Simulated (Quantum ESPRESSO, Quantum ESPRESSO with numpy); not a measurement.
# Strain and the band edges of Na2S, part 2 of 2

Aim: how do the band edges of Na2S move and split under small strains?

Quantum ESPRESSO 7.5; DFT PBEsol, scalar-relativistic, plane waves, PseudoDojo norm-conserving pseudopotentials.

So far. Step 10 (Ground state of the strained cell: along z, -1 %): The run ends at a pressure of -0.29 GPa.

The database entry behind the starting cell differs from later determinations by our own check (about 0.15 % long), so it need not match the best structure at ambient conditions.

## Step 14: Ground state of the strained cell: shear along [111], -1 %

The cell differs from the one that the last finished run ended in (a 4.676 → 4.584 Å, b 4.676 → 4.584 Å, c 4.676 → 4.584 Å, α 58.7 → 61.3°, β 58.7 → 61.3°, γ 58.7 → 61.3°).

The input, relax.in:

```
&control
   calculation = 'relax'
   prefix = 'x'
   outdir = './tmp'
   pseudo_dir = './pseudo'
   tprnfor = .true.
   tstress = .true.
   forc_conv_thr = 1.5d-04
   etot_conv_thr = 1.0d-06
   nstep = 40
/
&system
   ibrav = 0
   nat = 3
   ntyp = 2
   ecutwfc = 88.0
   occupations = 'fixed'
   nbnd = 14
/
&electrons
   conv_thr = 1.0d-10
   mixing_beta = 0.7
   electron_maxstep = 100
/
&ions
/
ATOMIC_SPECIES
 Na     22.9898  Na.upf
 S      32.0600  S.upf
CELL_PARAMETERS angstrom
    -0.065470000    3.240765000    3.240765000
     3.240765000   -0.065470000    3.240765000
     3.240765000    3.240765000   -0.065470000
ATOMIC_POSITIONS crystal
 Na     0.250000000   0.250000000   0.250000000
 Na     0.750000000   0.750000000   0.750000000
 S      0.000000000   0.000000000   0.000000000
K_POINTS automatic
 6 6 6 0 0 0
```

Started as:

```sh
$ OMP_NUM_THREADS=1 mpirun -n 4 pw.x -nk 4 -in relax.in > relax.out
```

It took 86 s on 4 MPI ranks of Intel Xeon Platinum 8559C (Emerald Rapids), shared host; peak memory 0.26 GiB; 5.7 min of CPU time.

The relaxation ends 0.3 meV an atom lower, with a largest force of 1.5e-5 eV/Å.

## Step 15: Strained cell: shear along [111], -1 %

The input, bands.in:

```
&control
  verbosity = 'high'
   calculation = 'bands'
   prefix = 'x'
   outdir = './tmp'
   pseudo_dir = './pseudo'
/
&system
  nbnd = 20
   ibrav = 0
   nat = 3
   ntyp = 2
   ecutwfc = 88.0
   occupations = 'fixed'
/
&electrons
  diago_full_acc = .true.
  diago_thr_init = 1.0d-9
   conv_thr = 1.0d-10
   mixing_beta = 0.7
   electron_maxstep = 100
/
ATOMIC_SPECIES
 Na     22.9898  Na.upf
 S      32.0600  S.upf
CELL_PARAMETERS angstrom
    -0.065470000    3.240765000    3.240765000
     3.240765000   -0.065470000    3.240765000
     3.240765000    3.240765000   -0.065470000
ATOMIC_POSITIONS crystal
 Na     0.251562726   0.251562726   0.251562726
 Na     0.748437274   0.748437274   0.748437274
 S      0.000000000   0.000000000   0.000000000
K_POINTS crystal
 2
   0.000000000  0.000000000  0.000000000 1
   0.000000000  0.000000000  0.000000000 1
```

Started as:

```sh
$ OMP_NUM_THREADS=1 mpirun -n 4 pw.x -nk 4 -in bands.in > bands.out
```

The job ended after 2.7 s (4 MPI ranks; peak memory 0.26 GiB).

From the highest filled level of the list; bands 1 to 12 are filled. Levels at the listed points:

```
k1  k2  k3  band 10 (eV)  band 11 (eV)  band 12 (eV)  band 13 (eV)  band 14 (eV)  band 15 (eV)
 0   0   0        -0.075        -0.075             0         2.302         7.469         7.469
 0   0   0        -0.075        -0.075             0         2.302         7.469         7.469
```

## Step 16: Deformation potentials

Levels of different cells share no zero. Differences between bands need none; single edges are taken against the potential at the nuclei and a deep semicore band.

This step: DFT PBEsol, scalar-relativistic, plane waves, PseudoDojo norm-conserving pseudopotentials (Quantum ESPRESSO with numpy post-processing).

This step gave:

| Property | Result |
| --- | --- |
| bulk modulus | 27.1 GPa |
| conduction volume potential | -0.925 eV, from the deepest semicore band |
| valence volume potential | 2.212 eV, from the deepest semicore band |
| C11 | 52.8 GPa |
| C12 | 14.1 GPa |
| C44 | 16.8 GPa |
| shear deformation potential b | -0.598 eV (Bir-Pikus, valence band at Γ) |
| shear deformation potential d | -1.467 eV (Bir-Pikus, valence band at Γ) |
| effective acoustic potentials | 0.92, 3 eV, electrons and holes, as the scattering model takes them: the volume part, with a shear part where a uniaxial potential or b and d were obtained; below cubic symmetry the r.m.s. over the strain directions that were run, each counted once |
| volume deformation potential of the gap | -3.137 eV, dE_gap/dlnV |
| pressure coefficient of the gap | 115.8 meV/GPa |

Central differences at +-0.01; hydro per unit volume strain; trig: xy = yz = xz; mean over a degenerate set; potential at the nuclei: smooth potential under a Gaussian of 0.2 Å, mean over atoms; neither reference gives absolute potentials. Deformation, by row:

```
strain        band  point  kx (Å⁻¹)  ky (Å⁻¹)  kz (Å⁻¹)  dE/d(strain), from the electrostatic potential at the nuclei (eV)  the same from the deepest semicore band (eV)  lowest branch less the mean (eV)  highest branch less the mean (eV)
 hydro  conduction      Γ         0         0         0                                                             -1.286                                        -0.925                                 -                                  -
 hydro     valence      Γ         0         0         0                                                              1.851                                         2.212                                 0                                  0
    zz  conduction      Γ         0         0         0                                                             -1.285                                        -0.923                                 -                                  -
    zz     valence      Γ         0         0         0                                                               1.85                                         2.212                            -1.196                              0.598
  trig  conduction      Γ         0         0         0                                                             -0.025                                         -0.03                                 -                                  -
  trig     valence      Γ         0         0         0                                                             -0.024                                        -0.029                            -5.083                              2.541
```

One per cent more volume, by uniform scaling, moves the gap of 2.36 eV by -31 meV.

## Step 17: Outcome

```yaml
bulk_modulus: 27.1 GPa
conduction_volume_potential: -0.925 eV, from the deepest semicore band
valence_volume_potential: 2.212 eV, from the deepest semicore band
c11: 52.8 GPa
c12: 14.1 GPa
c44: 16.8 GPa
shear_deformation_potential_b: -0.598 eV (Bir-Pikus, valence band at Γ)
shear_deformation_potential_d: -1.467 eV (Bir-Pikus, valence band at Γ)
effective_acoustic_potentials: 0.92, 3 eV, electrons and holes, as the scattering model takes them: the volume part, with a shear part where a uniaxial potential or b and d were obtained; below cubic symmetry the r.m.s. over the strain directions that were run, each counted once
volume_deformation_potential_of_the_gap: -3.137 eV, dE_gap/dlnV
pressure_coefficient_of_the_gap: 115.8 meV/GPa
```

The gap changes by -3.14 eV per unit of uniform volume strain, and by 116 meV per GPa of hydrostatic pressure. Uniform shrinking of the cell opens the gap. Differences between bands need no reference. Shifts of a single edge depend on the reference, and neither one used here is absolute. Without spin–orbit coupling the valence top is threefold; the coupling would split off one band and change the heavy-hole masses.

[Launcher and loader lines and one remark on files are left out of these logs.]

[Logs are printed without paths, hosts, clocks, repeated set-up lines and the standing remarks that a program may print on its own settings, such as how far it seeks lower states.]

[Hosts, paths, dates, database ids (printed as entryN), source tags and the programs' standing remarks are cut or masked in the printed files.]
